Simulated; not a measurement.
### CdS (Fm-3m): the cell at rest

The structure is cubic, space group Fm-3m (No. 225). Conventional cell: a = 5.340 Å, b = 5.340 Å, c = 5.340 Å, α = 90.00°, β = 90.00°, γ = 90.00°. Cd has 6 S at 2.67 Å nearest. Nearest to S lie 6 Cd at 2.67 Å. Farther neighbours and most contacts between anions are not listed.

```
Cd S
1.0
     0.00000    2.66985    2.66985
     2.66985    0.00000    2.66985
     2.66985    2.66985    0.00000
Cd S
1 1
Direct
  0.00000 0.00000 0.00000
  0.50000 0.50000 0.50000
```

* method: DFT LDA, scalar-relativistic, plane waves, PAW; PAW set soft_1
* program: unnamed code
* settings of one run: cutoff 420 eV, 16×16×16 k-mesh, Methfessel-Paxton occupations, smearing width 0.2 eV, PAW set soft 1
* cost: 4 runs, 12 s in all on 4 threads of Arm Neoverse V2, shared host (the runs of this entry)
* notes: The PAW files were made for PBE and serve the other functionals too.
* space group after relaxation (within 0.01 Å): Fm-3m
* lattice constant a: 5.340 Å
* lattice constant b: 5.340 Å
* lattice constant c: 5.340 Å
* volume per atom: 19.0 Å³

The forces vanish by symmetry and the pressure is 0.007 GPa, within the tolerances set. The cell now holds 19.03 Å³/atom. The relaxation keeps the symmetry of its start, so it says nothing on stability against lower symmetry.

[Logs are printed without paths, hosts, clocks, repeated set-up lines and the standing remarks that a program may print on its own settings, such as how far it seeks lower states.]

[Hosts, paths, dates, database ids (printed as entryN), source tags and the programs' standing remarks are cut or masked in the printed files.]
